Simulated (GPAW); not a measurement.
Computed results, one entry a study.

```
! title: Dielectric function and optical constants of RbCl
! method: DFT, LDA, plane-wave PAW (GPAW data sets), scalar-relativistic, RPA, optical limit (and 2 further levels or steps)
! program: GPAW 26.7.0
! settings of one run: response mesh 10×10×10, line width 0.2 eV, local field cutoff 50 eV, cutoff 450 eV, RPA kernel
! cost: 3 runs, 1.7 min in all on 1 thread of Arm Neoverse V1, shared host (the runs of this entry)
! notes: The database entry behind the starting cell differs from later determinations by our own check (about 0.5 % short). Excitons and phonon-assisted transitions are missing; LDA gaps are as a rule too small, which pulls the onset down and ε∞ up. Distinct maxima of Im ε, read by a parabola through the highest points, lie at 7.69 eV (2.2) and 10.23 eV (2.3).
! electronic dielectric constant ε∞, mean over x, y and z (by symmetry where fewer were run) (RPA): 2.30
! main peak of Im epsilon, first axis: 10.2 eV
! centre of weight of the strongest loss peak in the window, first axis: 12.0 eV
CELL_PARAMETERS angstrom
0.00000 3.27400 3.27400
3.27400 0.00000 3.27400
3.27400 3.27400 0.00000
ATOMIC_POSITIONS crystal
Rb 0.00000 0.00000 0.00000
Cl 0.50000 0.50000 0.50000
```

[Machine, clock and banner lines and Python warnings are left out of the logs.]

[Logs are printed without paths, hosts, clocks, repeated set-up lines and the standing remarks that a program may print on its own settings, such as how far it seeks lower states.]

[Hosts, paths, dates, database ids (printed as entryN), source tags and the programs' standing remarks are cut or masked in the printed files.]
